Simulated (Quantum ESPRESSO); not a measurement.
# Monolayer H-MoTe2, strain +2 %: surface electronic structure, part 3 of 5

How far below the vacuum do the levels of monolayer H-MoTe2, strain +2 % lie, and where along the normal do they sit? Spin–orbit coupling is left out of the bands unless a step names it.

Quantum ESPRESSO 7.5; DFT, PBEsol, plane waves, ultrasoft GBRV pseudopotentials, scalar-relativistic.

So far, gap on the k-mesh (eV): step 3 (relaxation) 0.966.

### 4. Self-consistent run

The self-consistent run comes first.

Input file scf.in:

```
&control
  calculation = 'scf'
  prefix = 'pes'
  outdir = './tmp'
  pseudo_dir = './pp'
  tprnfor = .true.
/
&system
  ibrav = 0
  nat = 3
  ntyp = 2
  ecutwfc = 40.0
  ecutrho = 200.0
  occupations = 'smearing'
  nbnd = 21
  smearing = 'fd'
  degauss = 0.00147
/
&electrons
  conv_thr = 1.8e-08
  mixing_beta = 0.3
  electron_maxstep = 120
  mixing_mode = 'local-TF'
/
ATOMIC_SPECIES
Te 127.6000 te_pbesol_v1.uspp.F.UPF
Mo 95.9500 mo_pbesol_v1.uspp.F.UPF
CELL_PARAMETERS angstrom
 3.588563910 0.000000000 0.000000000
 -1.794281950 3.107786060 0.000000000
 0.000000000 0.000000000 18.605189490
ATOMIC_POSITIONS crystal
Te 0.666666670 0.333333330 0.595113990
Mo 0.333333330 0.666666670 0.500000000
Te 0.666666670 0.333333330 0.404886010
K_POINTS automatic
12 12 1 0 0 0
```

Command:

```console
> OMP_NUM_THREADS=1 mpirun -n 4 pw.x -nk 4 -in scf.in > scf.out
```

Output:

```text
[banner, memory and clock lines left out]
Program PWSCF v.7.5 starts

          URL

     Message from routine setup:
     using ibrav=0 with symmetry is DISCOURAGED, use correct ibrav instead

     G-vector sticks info

     bravais-lattice index     =            0
     lattice parameter (alat)  =       6.7814  a.u.
     unit-cell volume          =    1400.2401 (a.u.)^3
     number of atoms/cell      =            3
     number of atomic types    =            2
     number of electrons       =        26.00
     number of Kohn-Sham states=           21
     kinetic-energy cutoff     =      40.0000  Ry
     charge density cutoff     =     200.0000  Ry
     scf convergence threshold =      1.8E-08
     mixing beta               =       0.3000
     number of iterations used =            8  local-TF  mixing
     Exchange-correlation= SLA  PW   PSX  PSC
                           (   1   4  10   8   0   0   0)

     celldm(1)=   6.781403  celldm(2)=   0.000000  celldm(3)=   0.000000
     celldm(4)=   0.000000  celldm(5)=   0.000000  celldm(6)=   0.000000

     crystal axes: (cart. coord. in units of alat)
               a(1) = (   1.000000   0.000000   0.000000 )
               a(2) = (  -0.500000   0.866025   0.000000 )
               a(3) = (   0.000000   0.000000   5.184578 )

     reciprocal axes: (cart. coord. in units 2 pi/alat)
               b(1) = (  1.000000  0.577351 -0.000000 )
               b(2) = (  0.000000  1.154701  0.000000 )
               b(3) = (  0.000000 -0.000000  0.192880 )

     PseudoPot. # 1 for Te read from file:
     ./pp/te_pbesol_v1.uspp.F.UPF
     Pseudo is Ultrasoft + core correction, Zval =  6.0
     Generated by new atomic code, or converted to UPF format
     Using radial grid of  891 points,  5 beta functions with:
                l(1) =   0
                l(2) =   0
                l(3) =   1
                l(4) =   1
                l(5) =   2
     Q(r) pseudized with  6 coefficients,  rinner =    1.800   1.800   1.800
                                                       1.800   1.800

     PseudoPot. # 2 for Mo read from file:
     ./pp/mo_pbesol_v1.uspp.F.UPF
     Pseudo is Ultrasoft + core correction, Zval = 14.0
     Generated by new atomic code, or converted to UPF format
     Using radial grid of  889 points,  6 beta functions with:
                l(1) =   0
                l(2) =   0
                l(3) =   1
                l(4) =   1
                l(5) =   2
                l(6) =   2
     Q(r) pseudized with  6 coefficients,  rinner =    1.000   1.000   1.000
                                                       1.000   1.000

     atomic species   valence    mass     pseudopotential
     Te                6.00   127.60000     Te( 1.00)
     Mo               14.00    95.95000     Mo( 1.00)

     12 Sym. Ops. (no inversion) found

   Cartesian axes

     site n.     atom                  positions (alat units)
         1        Te     tau(   1) = (   0.5000000   0.2886750   3.0854149  )
         2        Mo     tau(   2) = (  -0.0000000   0.5773500   2.5922890  )
         3        Te     tau(   3) = (   0.5000000   0.2886750   2.0991631  )

     number of k points=    19  Fermi-Dirac smearing, width (Ry)=  0.0015
                       cart. coord. in units 2pi/alat
        k(    1) = (   0.0000000   0.0000000   0.0000000), wk =   0.0138889
        k(    2) = (   0.0000000   0.0962251   0.0000000), wk =   0.0833333
        k(    3) = (   0.0000000   0.1924502   0.0000000), wk =   0.0833333
        k(    4) = (   0.0000000   0.2886753   0.0000000), wk =   0.0833333
        k(    5) = (   0.0000000   0.3849004   0.0000000), wk =   0.0833333
        k(    6) = (   0.0000000   0.4811254   0.0000000), wk =   0.0833333
        k(    7) = (   0.0000000  -0.5773505   0.0000000), wk =   0.0416667
        k(    8) = (   0.0833333   0.1443376   0.0000000), wk =   0.0833333
        k(    9) = (   0.0833333   0.2405627   0.0000000), wk =   0.1666667
        k(   10) = (   0.0833333   0.3367878   0.0000000), wk =   0.1666667
        k(   11) = (   0.0833333   0.4330129   0.0000000), wk =   0.1666667
        k(   12) = (   0.0833333   0.5292380   0.0000000), wk =   0.1666667
        k(   13) = (   0.1666667   0.2886753   0.0000000), wk =   0.0833333
        k(   14) = (   0.1666667   0.3849004   0.0000000), wk =   0.1666667
        k(   15) = (   0.1666667   0.4811254   0.0000000), wk =   0.1666667
        k(   16) = (   0.1666667   0.5773505   0.0000000), wk =   0.0833333
        k(   17) = (   0.2500000   0.4330129   0.0000000), wk =   0.0833333
        k(   18) = (   0.2500000   0.5292380   0.0000000), wk =   0.1666667
        k(   19) = (   0.3333333   0.5773505   0.0000000), wk =   0.0277778

     Dense  grid:    66879 G-vectors     FFT dimensions: (  32,  32, 160)

     Smooth grid:    47943 G-vectors     FFT dimensions: (  27,  27, 144)

     Initial potential from superposition of free atoms

     starting charge      25.9986, renormalised to      26.0000

     negative rho (up, down):  2.341E-03 0.000E+00
     Starting wfcs are   21 randomized atomic wfcs

     per-process dynamical memory:    53.9 Mb

     Self-consistent Calculation

     iteration #  1     ecut=    40.00 Ry     beta= 0.30
     Davidson diagonalization with overlap
     ethr =  1.00E-02,  avg # of iterations =  6.7

     negative rho (up, down):  1.190E-03 0.000E+00

     total energy              =    -192.27387212 Ry
     estimated scf accuracy    <       0.50913506 Ry

     iteration #  2     ecut=    40.00 Ry     beta= 0.30
     Davidson diagonalization with overlap
     ethr =  1.96E-03,  avg # of iterations =  1.0

     negative rho (up, down):  3.470E-04 0.000E+00

     total energy              =    -192.25340589 Ry
     estimated scf accuracy    <       0.19161168 Ry

     iteration #  3     ecut=    40.00 Ry     beta= 0.30
     Davidson diagonalization with overlap
     ethr =  7.37E-04,  avg # of iterations =  2.1

     negative rho (up, down):  7.713E-05 0.000E+00

     total energy              =    -192.25486271 Ry
     estimated scf accuracy    <       0.03369942 Ry

     iteration #  4     ecut=    40.00 Ry     beta= 0.30
     Davidson diagonalization with overlap
     ethr =  1.30E-04,  avg # of iterations =  6.1

     negative rho (up, down):  2.141E-05 0.000E+00

     total energy              =    -192.25463661 Ry
     estimated scf accuracy    <       0.00790829 Ry

     iteration #  5     ecut=    40.00 Ry     beta= 0.30
     Davidson diagonalization with overlap
     ethr =  3.04E-05,  avg # of iterations =  3.8

     negative rho (up, down):  2.670E-05 0.000E+00

[...]
estimated scf accuracy    <       0.00193852 Ry

     iteration #  7     ecut=    40.00 Ry     beta= 0.30
     Davidson diagonalization with overlap
     ethr =  7.46E-06,  avg # of iterations =  2.8

     negative rho (up, down):  1.424E-03 0.000E+00

     total energy              =    -192.25502803 Ry
     estimated scf accuracy    <       0.00117909 Ry

     iteration #  8     ecut=    40.00 Ry     beta= 0.30
     Davidson diagonalization with overlap
     ethr =  4.53E-06,  avg # of iterations =  5.5

     negative rho (up, down):  1.223E-03 0.000E+00

     total energy              =    -192.25518060 Ry
     estimated scf accuracy    <       0.00057389 Ry

     iteration #  9     ecut=    40.00 Ry     beta= 0.30
     Davidson diagonalization with overlap
     ethr =  2.21E-06,  avg # of iterations =  1.2

     negative rho (up, down):  2.494E-03 0.000E+00

     total energy              =    -192.25523784 Ry
     estimated scf accuracy    <       0.00028531 Ry

     iteration # 10     ecut=    40.00 Ry     beta= 0.30
     Davidson diagonalization with overlap
     ethr =  1.10E-06,  avg # of iterations =  5.4

     negative rho (up, down):  2.286E-03 0.000E+00

     total energy              =    -192.25527868 Ry
     estimated scf accuracy    <       0.00002413 Ry

     iteration # 11     ecut=    40.00 Ry     beta= 0.30
     Davidson diagonalization with overlap
     ethr =  9.28E-08,  avg # of iterations =  2.0

     negative rho (up, down):  2.305E-03 0.000E+00

     total energy              =    -192.25528712 Ry
     estimated scf accuracy    <       0.00000500 Ry

     iteration # 12     ecut=    40.00 Ry     beta= 0.30
     Davidson diagonalization with overlap
     ethr =  1.92E-08,  avg # of iterations =  2.0

     negative rho (up, down):  2.320E-03 0.000E+00

     total energy              =    -192.25528786 Ry
     estimated scf accuracy    <       0.00000077 Ry

     iteration # 13     ecut=    40.00 Ry     beta= 0.30
     Davidson diagonalization with overlap
     ethr =  2.96E-09,  avg # of iterations =  1.0

     negative rho (up, down):  2.333E-03 0.000E+00

     total energy              =    -192.25528780 Ry
     estimated scf accuracy    <       0.00000035 Ry

     iteration # 14     ecut=    40.00 Ry     beta= 0.30
     Davidson diagonalization with overlap
     ethr =  1.34E-09,  avg # of iterations =  2.0

     negative rho (up, down):  2.334E-03 0.000E+00

     total energy              =    -192.25528789 Ry
     estimated scf accuracy    <       0.00000003 Ry

     iteration # 15     ecut=    40.00 Ry     beta= 0.30
     Davidson diagonalization with overlap
     ethr =  1.18E-10,  avg # of iterations =  3.3

     negative rho (up, down):  2.336E-03 0.000E+00

     End of self-consistent calculation

          k = 0.0000 0.0000 0.0000 (  5927 PWs)   bands (ev):

   -60.3187 -34.4687 -34.3926 -34.3926 -12.2190 -11.1935  -4.5939  -1.4689
    -1.4689  -1.1892  -0.6533  -0.6533   0.0424   3.2968   3.2968   3.5975
     3.5975   4.3697   4.8745   5.3418   6.3096

          k = 0.0000 0.0962 0.0000 (  5927 PWs)   bands (ev):

   -60.3182 -34.4671 -34.3999 -34.3943 -12.1286 -11.1327  -4.4948  -1.6811
    -1.4526  -1.3936  -0.7797  -0.4892   0.0211   2.9297   3.0815   3.3935
     3.3979   4.5151   4.9876   5.5271   6.7018

          k = 0.0000 0.1925 0.0000 (  5954 PWs)   bands (ev):

   -60.3168 -34.4629 -34.4197 -34.3989 -11.8671 -10.9572  -4.2226  -2.2374
    -1.9356  -1.1796  -1.0873  -0.4456  -0.0982   2.3113   2.4714   2.9382
     3.6067   4.8315   5.3127   5.8416   7.3385

          k = 0.0000 0.2887 0.0000 (  5994 PWs)   bands (ev):

   -60.3150 -34.4572 -34.4466 -34.4053 -11.4662 -10.6906  -3.9017  -2.9370
    -2.5593  -1.4446  -0.8649  -0.7025  -0.3717   1.8928   2.4363   2.5426
     3.8081   5.3080   5.8215   6.2349   7.1005

          k = 0.0000 0.3849 0.0000 (  5988 PWs)   bands (ev):

   -60.3131 -34.4734 -34.4514 -34.4116 -10.9926 -10.3823  -4.1185  -3.2684
    -3.1779  -1.7529  -0.9692  -0.5787  -0.5179   1.8392   2.0218   2.9709
     3.9367   5.7011   6.0911   6.3436   6.7956

          k = 0.0000 0.4811 0.0000 (  6014 PWs)   bands (ev):

   -60.3117 -34.4929 -34.4472 -34.4162 -10.5727 -10.1188  -4.7265  -3.8468
    -3.0488  -1.9561  -1.1107  -0.4993  -0.2377   1.7555   1.9312   3.4139
     3.9974   4.6916   6.2435   6.5760   7.1581

          k = 0.0000-0.5774 0.0000 (  6006 PWs)   bands (ev):

   -60.3112 -34.5000 -34.4457 -34.4179 -10.3953 -10.0115  -4.9910  -4.0710
    -3.0119  -2.0265  -1.1514  -0.3792  -0.1283   1.6640   1.9982   3.6000
     4.0140   4.1993   6.1989   6.8463   7.1082

          k = 0.0833 0.1443 0.0000 (  5959 PWs)   bands (ev):

   -60.3173 -34.4643 -34.4131 -34.3978 -11.9526 -11.0144  -4.3081  -2.0531
    -1.7629  -1.2621  -1.0932  -0.3376  -0.0477   2.5120   2.5274   3.0042
     3.5500   4.7361   5.2081   5.7658   7.3214

          k = 0.0833 0.2406 0.0000 (  5985 PWs)   bands (ev):

[...]
3.7344   5.1392   5.6326   6.1406   7.7338

          k = 0.0833 0.3368 0.0000 (  5991 PWs)   bands (ev):

[...]
3.8432   5.6924   6.2080   6.5806   6.7940

          k = 0.0833 0.4330 0.0000 (  5982 PWs)   bands (ev):

[...]
3.8552   5.3686   6.4618   6.6818   7.2527

          k = 0.0833 0.5292 0.0000 (  5996 PWs)   bands (ev):

[...]
3.7755   4.4866   6.8454   7.0741   7.3227

          k = 0.1667 0.2887 0.0000 (  5969 PWs)   bands (ev):

[...]
3.8123   5.6335   6.1369   6.6084   7.3613

          k = 0.1667 0.3849 0.0000 (  5982 PWs)   bands (ev):

[...]
3.8586   6.0699   6.5127   6.7309   7.2320

          k = 0.1667 0.4811 0.0000 (  5989 PWs)   bands (ev):

[...]
3.9308   5.1467   7.1114   7.1561   7.5923

          k = 0.1667 0.5774 0.0000 (  5986 PWs)   bands (ev):

   -60.3108 -34.4915 -34.4443 -34.4343 -10.2754  -9.9199  -4.6674  -4.0600
    -2.9426  -2.3349  -1.8006  -1.1546   0.1051   1.6131   2.2707   2.8132
     3.9770   4.6509   7.2859   7.3393   7.8374

          k = 0.2500 0.4330 0.0000 (  5971 PWs)   bands (ev):

   -60.3112 -34.4805 -34.4457 -34.4377 -10.4432 -10.0191  -4.2390  -3.7583
    -2.7998  -2.4806  -2.3246  -0.9608  -0.0172   1.7273   2.0550   2.4440
     4.0158   5.6999   6.6754   7.2235   7.2891

          k = 0.2500 0.5292 0.0000 (  5993 PWs)   bands (ev):

   -60.3105 -34.4821 -34.4481 -34.4436 -10.2058  -9.8651  -4.2944  -4.0528
    -2.9931  -2.5304  -2.4849  -1.1918   0.1811   1.4707   2.4120   2.5198
     4.2024   5.1090   6.2504   7.5071   8.0998

          k = 0.3333 0.5774 0.0000 (  6003 PWs)   bands (ev):

   -60.3103 -34.4751 -34.4596 -34.4428 -10.1205  -9.8062  -4.1293  -3.9831
    -3.4439  -2.6310  -2.5152  -1.2811   0.3197   1.2881   2.2939   2.7999
     4.3414   5.3180   5.5210   7.7379   8.6911

     the Fermi energy is     0.7571 ev

!    total energy              =    -192.25528790 Ry
     estimated scf accuracy    <          6.1E-10 Ry
     smearing contrib. (-TS)   =      -0.00000000 Ry
     internal energy E=F+TS    =    -192.25528790 Ry

     The total energy is F=E-TS. E is the sum of the following terms:
     one-electron contribution =    -756.69874280 Ry
     hartree contribution      =     379.72600427 Ry
     xc contribution           =     -47.96567362 Ry
     ewald contribution        =     232.68312424 Ry

     convergence has been achieved in  15 iterations

     negative rho (up, down):  2.336E-03 0.000E+00

     Forces acting on atoms (cartesian axes, Ry/au):

     atom    1 type  1   force =    -0.00000000   -0.00000000    0.00308769
     atom    2 type  2   force =     0.00000000    0.00000000    0.00000000
     atom    3 type  1   force =     0.00000000    0.00000000   -0.00308769

     Total force =     0.004367     Total SCF correction =     0.000017

     XML data file, charge density, pseudopotentials, collected wavefunctions

                                        0.00s GPU  (     336 calls)
```

Elapsed: 24 s, on 4 MPI ranks of Arm Neoverse V1, shared host; 95 s of CPU time.

This step gave:

```
free energy       : -2615.7664 eV
Fermi energy      : 0.7571 eV
gap on the k-mesh : 0.9685 eV
```

### 5. Planar potential and vacuum level

pp.x writes the bare plus Hartree potential and average.x takes its planar mean, whose flat part in the vacuum is the vacuum level.

Input file pp.in:

```
&inputpp
  prefix = 'pes'
  outdir = './tmp'
  filplot = 'v.dat'
  plot_num = 11
/
```

Input file average.in:

```
1
v.dat
1.0
400
3
3.779
```

Command:

```console
> OMP_NUM_THREADS=1 pp.x -in pp.in > pp.out
> OMP_NUM_THREADS=1 average.x < average.in > average.out
```

Output:

```text
[banner, memory and clock lines left out]
Program POST-PROC v.7.5 starts

          URL

     ./tmp/pes.save/

     IMPORTANT: XC functional enforced from input :
     Exchange-correlation= PBESOL
                           (   1   4  10   8   0   0   0)
     Any further DFT definition will be discarded
     Please, verify this is what you really want

     G-vector sticks info

     negative rho (up, down):  2.336E-03 0.000E+00

     Calling punch_plot, plot_num =  11
     Writing data to file  v.dat
     Message from routine chdens:
     namelist plot not found or invalid, exiting
```

The job ended after 1.9 s (1 MPI rank).

Numbers from this step:

```yaml
ionisation_potential_upper_face: 5.02 eV
upper_vacuum_level_less_the_lowest_empty_level_kohn_sham_affinity: 4.051 eV
ionisation_potential_lower_face: 5.02 eV
```

From the valence-band maximum. The planar mean, electrostatic potential by z:

z (Å), planar mean, electrostatic potential (eV) and a bar from the least value:
```
        0        5.0 #################
        1        5.0 #################
        2        5.0 #################
        3        5.0 #################
        4        5.0 #################
        5        5.0 #################
        6        4.1 ################
        7        9.3 ####################
        8       10.7 #####################
        9      -15.7 
       10       -5.6 ########
       11       21.1 ##############################
       12        1.1 ##############
       13        4.7 #################
       14        5.0 #################
       15        5.0 #################
       16        5.0 #################
       17        5.0 #################
       18        5.0 #################
```

[end of part 3 of 5]

[Logs are printed without paths, hosts, clocks, repeated set-up lines and the standing remarks that a program may print on its own settings, such as how far it seeks lower states.]

[Hosts, paths, dates, database ids (printed as entryN), source tags and the programs' standing remarks are cut or masked in the printed files.]

[Maps of the electrostatic potential energy from the unnamed code leave out the sawtooth potential of an applied field or a dipole correction, so their vacuum need not be flat; work functions include it.]
